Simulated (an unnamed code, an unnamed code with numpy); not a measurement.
# HfS2: Seebeck coefficient, 300 K against p-type doping, fitted and tested on a withheld row

System: HfS2, 1 Hf and 2 S in the cell, space group P-3m1. Cell as run: a = 3.640, b = 3.640, c = 6.056 Å, angles 90.0, 90.0, 120.0°, 3 atoms. From the study “HfS2: band edges, effective masses and transport”.

Method: DFT PBE, scalar-relativistic, plane waves, norm-conserving pseudopotentials (unnamed code). Settings shared by all rows: cutoff 1143 eV, Gaussian occupations. Semilocal functionals usually give gaps that are too small, and light masses that are too light along with them. Spin–orbit coupling is left out, which can shift and split bands of the heavier elements. If the crystal is layered, the relaxed spacing and all that follows from it lack the dispersion forces that bind the layers.

Boltzmann transport in rigid bands with a constant relaxation time, without phonon drag. Mean of the diagonal.

The table, with one value held back:

```tsv
p-type doping (cm⁻³)	Seebeck coefficient, 300 K (μV/K)
1.000e17	845.2
1.000e18	646.8
3.000e18	552.2
1.000e19	448.7
3.000e19	?
1.000e20	253.2
3.000e20	164.1
1.000e21	76.9
```

Choose a law, fit it, and give the withheld Seebeck coefficient, 300 K (p-type doping = 3.000e19 cm⁻³).

**Law.** For a non-degenerate semiconductor the Seebeck coefficient moves by (k/e) ln 10 = 198 μV/K for each decade of carriers, a straight line in log10 n. Only rows with |S| over 200 μV/K (a picked bound, near the onset of degeneracy) and past any maximum of |S| are used. In symbols, S = c0 + c1 log10 n, with Seebeck coefficient, 300 K in μV/K.

**Fit.** Least squares on 5 rows: the means are 18.4954 for log10 n and 549.22 for the value; the sums about the means are Sxx = 5.00042 and Sxy = -987.119. So c1 = Sxy/Sxx = -197.407 and c0 = 549.22 − c1 × 18.4954 = 4200.34.

```tsv
p-type doping (cm⁻³)	log10 n	computed	fit	computed − fit
1.000e17	17	845.2	844.42	0.78
1.000e18	18	646.8	647.01	-0.21
3.000e18	18.477	552.2	552.85	-0.65
1.000e19	19	448.7	449.61	-0.91
1.000e20	20	253.2	252.20	1.00
```

The slope is -197 μV/K a decade, 99 % of the non-degenerate 198.

**Prediction.** At p-type doping = 3.000e19 cm⁻³, log10 n = 19.477, so the law predicts 355.44 μV/K. The computed value is 354.7 μV/K, 0.74 below the prediction (0.2 % of it). The row lies between fitted rows, so this is an interpolation. The miss is about equal to the rms residual of the fit, 0.76.

Measured cost of this study's runs, whether or not they are used above (unnamed code, PBE, HfS2, 3 atoms, cutoff 1143 eV), all on 4 threads of Intel Xeon at 2.70GHz, shared host:

| run | k-mesh | dense mesh | runs | wall time |
| --- | --- | --- | --- | --- |
| SCF | 6×6×4 | – | 1 | 3.1 s |
| relaxation of atoms | 9×9×6 | – | 1 | 36 s |
| SCF, dense-mesh levels and bands, from a saved state | 9×9×6 | 18×18×8 | 1 | 34 s |
| SCF and states at listed k-points, from a saved state | 9×9×6 | – | 3 | 10 to 27 s each |

[Launcher and loader lines and one remark on files are left out of these logs.]

[Logs are printed without paths, hosts, clocks, repeated set-up lines and the standing remarks that a program may print on its own settings, such as how far it seeks lower states.]

[Hosts, paths, dates, database ids (printed as entryN), source tags and the programs' standing remarks are cut or masked in the printed files.]
